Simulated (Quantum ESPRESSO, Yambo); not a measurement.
# PbSe (Clausthalite): G0W0 with Yambo, start to end, part 3 of 3

Wanted: ground state, empty states, screening and self-energy for PbSe (Clausthalite).

Quantum ESPRESSO 7.5 and Yambo 5.3.0; PBE and many-body steps on it, plane waves. Known limits of the many-body steps: not at the basis limit; model gap, bands may invert with spin-orbit coupling; no spin-orbit coupling; coarse k mesh.

So far. Step 3 (Bands along the symmetry lines): The gap is 0.298 eV, as in the run before at this level. Step 4 (Empty states on the mesh, 4×4×4 mesh, 107 bands): On this mesh the gap is 0.298 eV.

## Step 6: Screening and self-energy, 4×4×4 mesh, 107 bands, screening to 149.7 eV

Now the one-shot GW correction: screening in the RPA, then the self-energy of the levels asked for.

This step: G0W0 on PBE, plane waves, norm-conserving pseudopotentials.

The input, gw1.in:

```
HF_and_locXC
gw0
dyson
ppa
em1d
rim_cut
RandQpts= 1000000
RandGvec= 1 RL
EXXRLvcs= 104 Ry
VXCRLvcs= 416 Ry
Chimod= "HARTREE"
% BndsRnXp
 1 | 107 |
%
NGsBlkXp= 11 Ry
% LongDrXp
 1 | 1 | 1 |
%
% GbndRnge
 1 | 107 |
%
DysSolver= "n"
ExtendOut
PPAPntXp= 27.21138 eV
% QPkrange
 1 | 8 | 20 | 27 |
%
```

On the command line:

```console
$ OMP_NUM_THREADS=1 mpirun -n 4 yambo -F gw1.in -J gw1 -C gw1 > gw1.log
```

Output:

```text
 Yambo, version 5.3.0

 [02] CORE Variables Setup
 =========================

  [... cell, symmetries and grids as in the set-up ...]

  [02.05] Energies & Occupations
  ==============================

  [X] === General ===
  [X] Electronic Temperature                        :  0.000000  0.000000 [eV K]
  [X] Bosonic    Temperature                        :  0.000000  0.000000 [eV K]
  [X] Finite Temperature mode                       : no
  [X] El. density                                   :  0.80221E+24 [cm-3]
  [X] Fermi Level                                   :  10.89615 [eV]

  [X] === Gaps and Widths ===
  [X] Conduction Band Min                           :  0.297510 [eV]
  [X] Valence Band Max                              :  0.000000 [eV]
  [X] Filled Bands                                  :  23
  [X] Empty Bands                                   :   24  107
  [X] Direct Gap                                    :  0.297510 [eV]
  [X] Direct Gap localized at k                     :  3
  [X] Indirect Gap                                  :  0.297510 [eV]
  [X] Indirect Gap between kpts                     :  3  3
  [X] Last valence band width                       :  3.231584 [eV]
  [X] 1st conduction band width                     :  4.417137 [eV]

 [03] Transferred momenta grid and indexing
 ==========================================

 IBZ Q-points                                      :   8
 BZ  Q-points                                      :   64

 K/Q-points units:
 rlu = crystal or reduced units; cc = cartesian coordinates; iku = interal k-units

 Q [1]          [rlu]:  0.000000  0.000000  0.000000
 Q [2]          [rlu]: -0.51579E-17 -0.51579E-17  0.25000
 Q [3]          [rlu]:  0.10316E-16  0.10316E-16 -0.50000
 Q [4]          [rlu]:  0.93036E-17  0.25000      0.25000
 Q [5]          [rlu]:  0.22598E-16  0.25000      0.50000
 Q [6]          [rlu]:  0.10316E-16  0.25000     -0.25000
 Q [7]          [rlu]: -0.18607E-16 -0.50000     -0.50000
 Q [8]          [rlu]:  0.250000 -0.500000 -0.250000

 [04] Coloumb potential Random Integration (RIM)
 ===============================================

  [04.01] RIM initialization
  ==========================

  * Diagonal components only detected *

  8 x (sBL volume)        :  0.080128 [a.u.]
  sBZ random points       :  1000000
  Points outside the sBZ  :   7987327
  RL volume               :  0.641021 [a.u.]
  Integrated volume       :  0.642038 [a.u.]

  [04.02] RIM integrals
  =====================

  Gamma point sphere radius             :  0.078201 [a.u.]
  Points outside the sphere             :   799513
  [Int_sBZ(q=0) 1/q^2]*(Vol_sBZ)^(-1/3) =:  7.764325
                                 should be <:  7.795600

  Summary of Coulomb integrals for non-metallic bands |Q|[au] RIM/Bare

  Q [1] 0.100000E-4 0.995988 * Q [2] 0.235200 1.066323
  Q [4] 0.271586 1.065367 * Q [6] 0.384081 1.027419
  Q [5] 0.450374 1.020609 * Q [3] 0.470401 1.018019
  Q [7] 0.543172 1.014680 * Q [8] 0.607285 1.011727

 [05] Dipoles
 ============

  [05.01] Setup: observables and procedures
  =========================================

 [06] Dynamic Dielectric Matrix (PPA)
 ====================================

 [WR./gw1//ndb.pp]---------------------------------------------------------------
  Brillouin Zone Q/K grids (IBZ/BZ)                :    8   64    8   64
  RL vectors                                       :   8099 [WF]
  Coulomb cutoff potential                         : none
  Electronic Temperature                           :  0.000000 [K]
  Bosonic    Temperature                           :  0.000000 [K]
  PPA    diel. fun.  energies                      : Perdew, Burke & Ernzerhof(X)+Perdew, Burke & Ernzerhof(C)
  wavefunctions                                    : Perdew, Burke & Ernzerhof(X)+Perdew, Burke & Ernzerhof(C)
  Global Gauge                                     : length
  X matrix size                                    :  283
  X band range                                     :    1  107
  X e/h energy range                               : -1.000000 -1.000000 [eV]
  X Time ordering                                  : R
  X Hxc Kernel                                     : HARTREE
  X Drude frequency                                :  0.000000  0.000000
  X poles                                          :  100.0000 [o/o]
  RL vectors in the sum                            :   8099
  [r,Vnl] included                                 : yes
  Field direction                                  :  0.577350E-5  0.577350E-5  0.577350E-5
  BZ energy Double Grid                            : no
  BZ energy DbGd points                            : 0
  BZ Q point size factor                           : -1.000000
  X Optical Averaged directions                    : none

 [07] Local Exchange-Correlation + Non-Local Fock
 ================================================

 [VXC] Plane waves :   55369
 [EXS] Plane waves :   6975

 QP @ state[ 1 ] K range:   1   8
 QP @ state[ 1 ] b range:  20  27

 [xc] Functional : Perdew, Burke & Ernzerhof(X)+Perdew, Burke & Ernzerhof(C)
 [xc] LIBXC used to calculate xc functional
  PP Number of Atomic Species                      :  2
  NLCC RL compoments                               :   55369
  PP Number of Atomic Species                      :  2
  NLCC RL compoments                               :   55369

 [xc] E_xc :  -41.15683 [Ha]
      E_xc :  -82.31366 [Ry]

  Local XC kind (lXC) : Perdew, Burke & Ernzerhof(X)+Perdew, Burke & Ernzerhof(C)
  Non-Local XC kind (nlXC) : Hartree-Fock

  Corrections @ K [1] :  [eV]
 <20|nlXC|20> = -18.24513 -0.80454E-19 <20|lXC|20> = -15.31358  0.18875E-15
 <21|nlXC|21> = -15.88484  0.44069E-17 <21|lXC|21> = -13.40212  0.23602E-15
 <22|nlXC|22> = -15.88489 -0.72744E-18 <22|lXC|22> = -13.40212 -0.18882E-15
 <23|nlXC|23> = -15.88488 -0.85795E-17 <23|lXC|23> = -13.40212  0.94412E-16
 <24|nlXC|24> = -7.263871  0.53560E-18 <24|lXC|24> = -12.07268  0.24894E-22
 <25|nlXC|25> = -7.263923 -0.36584E-17 <25|lXC|25> = -12.07267 -0.14161E-15
 <26|nlXC|26> = -7.263922 -0.57679E-17 <26|lXC|26> = -12.07267 -0.94467E-16
 <27|nlXC|27> = -4.889430  0.28015E-17 <27|lXC|27> = -9.429039 -0.14163E-15

  Corrections @ K [2] :  [eV]
 <20|nlXC|20> = -17.97786  0.69359E-17 <20|lXC|20> = -14.04730 -0.18889E-15
 <21|nlXC|21> = -15.90135 -0.41458E-18 <21|lXC|21> = -13.54380  0.15593E-20
[...]
Corrections @ K [3] :  [eV]
[...]
Corrections @ K [4] :  [eV]
[...]
Corrections @ K [5] :  [eV]
[...]
[... 2 further k-points ...]
  Corrections @ K [8] :  [eV]
[...]
<23|nlXC|23> = -16.00312  0.89922E-17 <23|lXC|23> = -14.30654 -0.16297E-16
 <24|nlXC|24> = -7.640501 -0.28557E-17 <24|lXC|24> = -11.25616  0.19969E-19
 <25|nlXC|25> = -7.379429  0.13381E-17 <25|lXC|25> = -11.99956 -0.64912E-16
 <26|nlXC|26> = -7.378890  0.55657E-18 <26|lXC|26> = -11.99956 -0.94408E-16
 <27|nlXC|27> = -5.635742  0.20920E-19 <27|lXC|27> = -10.83114 -0.58939E-17

  [07.01] Hartree-Fock occupations report
  =======================================

  [Hartree-Fock] === General ===
  [Hartree-Fock] Electronic Temperature             :  0.000000  0.000000 [eV K]
  [Hartree-Fock] Bosonic    Temperature             :  0.000000  0.000000 [eV K]
  [Hartree-Fock] Finite Temperature mode            : no
  [Hartree-Fock] El. density                        :  0.80221E+24 [cm-3]
  [Hartree-Fock] Fermi Level                        :  10.89615 [eV]

  [Hartree-Fock] === Gaps and Widths ===
  [Hartree-Fock] Conduction Band Min                :  3.394407 [eV]
  [Hartree-Fock] Valence Band Max                   : -0.963574 [eV]
  [Hartree-Fock] Filled Bands                       :  23
  [Hartree-Fock] Empty Bands                        :   24  107
  [Hartree-Fock] Direct Gap                         :  4.357982 [eV]
  [Hartree-Fock] Direct Gap localized at k          :  3
  [Hartree-Fock] Indirect Gap                       :  4.357982 [eV]
  [Hartree-Fock] Indirect Gap between kpts          :  3  3
  [Hartree-Fock] Last valence band width            :  5.278221 [eV]
  [Hartree-Fock] 1st conduction band width          :  6.129045 [eV]

 [08] Dyson equation: Newton solver
 ==================================

  [08.01] G0W0 (W PPA)
  ====================

  [  GW  ] Bands range     :    1  107
  [GW/PPA] G damping       :  0.100000 [eV]

  QP @ state[ 1 ] K range:   1   8
  QP @ state[ 1 ] b range:  20  27

   Sc/G bands                                       :    1  107
   Sc/G damping                                     :  0.100000 ev
   Sc bands terminator                              : no
   Sx RL components                                 :   6975

   QP @ state[ 1 ] K range                          :   1   8
   QP @ state[ 1 ] b range                          :  20  27
   GF energies kind                                 : Perdew, Burke & Ernzerhof(X)+Perdew, Burke & Ernzerhof(C)
   GF WF`s kind                                     : Perdew, Burke & Ernzerhof(X)+Perdew, Burke & Ernzerhof(C)
   Xs energies kind                                 : Perdew, Burke & Ernzerhof(X)+Perdew, Burke & Ernzerhof(C)
   Xs WF`s kind                                     : Perdew, Burke & Ernzerhof(X)+Perdew, Burke & Ernzerhof(C)

 [11] Game Over & Game summary
```

This step gave:

```yaml
g0w0_gap_on_the_mesh: 0.3212 eV
starting_gap_on_the_mesh: 0.2975 eV
k_of_the_valence_top: 0, 0, -0.5
k_of_the_conduction_bottom: 0, 0, -0.5
least_direct_g0w0_gap_on_the_computed_points: 0.3212 eV
z_at_the_valence_top: 0.7952
z_at_the_conduction_bottom: 0.8093
```

The gap on the mesh goes from 0.30 eV to 0.32 eV, a correction of +0.02 eV.

Limits: finite bands, cutoff and mesh; model gap, bands may invert with spin-orbit coupling; no spin-orbit coupling; coarse k mesh. v1 is the top filled band, c1 the lowest empty one. Levels before and after the correction, in eV, zero at the valence-band top of each column:

|  | conduction bottom | valence top |
| --- | --- | --- |
| Kohn-Sham | 0.30 | 0.00 |
| G0W0 | 0.32 | 0.00 |

|  | level | energy (eV) |
| --- | --- | --- |
| Kohn-Sham | (0 0 -0.5) v4 | -8.802 |
| Kohn-Sham | (0 0 -0.5) v3-v2 | -1.469 |
| Kohn-Sham | (0 0 -0.5) v1 | 0.000 |
| Kohn-Sham | (0 0 -0.5) c1 | 0.298 |
| Kohn-Sham | (0 0 -0.5) c2-c3 | 1.703 |
| Kohn-Sham | (0 0 -0.5) c4 | 8.559 |
| G0W0 | (0 0 -0.5) v4 | -9.187 |
| G0W0 | (0 0 -0.5) v3-v2 | -1.687 |
| G0W0 | (0 0 -0.5) v1 | 0.000 |
| G0W0 | (0 0 -0.5) c1 | 0.321 |
| G0W0 | (0 0 -0.5) c2-c3 | 1.867 |
| G0W0 | (0 0 -0.5) c4 | 8.592 |

## Step 7: Where the time went

Times are wall times on the hardware named with each run, good to a factor of about two.

```
                          step    time  memory (GiB)
                  ground state    18 s          0.38
bands along the symmetry lines    12 s          0.31
      empty states on the mesh    14 s          0.49
```

## Step 8: Summary of results

```
PBE gap              : 0.30 eV, direct
G0W0 gap on the mesh : 0.32 eV
GW settings          : 4×4×4 mesh, 107 bands, screening to 149.7 eV, Godby-Needs plasmon pole
known limits         : not at the basis limit; model gap, bands may invert with spin-orbit coupling; no spin-orbit coupling; coarse k mesh
```

**Reading.** G0W0 moves the gap on the mesh from 0.30 eV to 0.32 eV (+0.02 eV), with Z of 0.80 and 0.81 at the edges. The dearest step here is «screening and self-energy». Bands and cutoff are finite, so the gap is not at the basis limit. The miss can reach some tenths of an eV and take either sign; the mesh is an error of its own. The 4×4×4 mesh is coarse for this cell, which bears on the long-range parts of exchange and screening. Where an edge is built on 6p states of lead, bismuth or thallium, scalar-relativistic gaps usually stand too wide, by a few tenths to over one eV. With atoms this heavy and so narrow a gap, spin-orbit coupling can invert the bands. These scalar-relativistic gaps are then model values, not to be set against experiment, and a spin-orbit change taken from DFT can't simply be added.

[Paths, hosts, dates, memory and timing lines, banners, echoed tables and standing remarks are left out of the program output.]

[Logs are printed without paths, hosts, clocks, repeated set-up lines and the standing remarks that a program may print on its own settings, such as how far it seeks lower states.]

[Runs of the session that timed out or met a known fault of the program may be left out.]

[Hosts, paths, dates, database ids (printed as entryN), source tags and the programs' standing remarks are cut or masked in the printed files.]
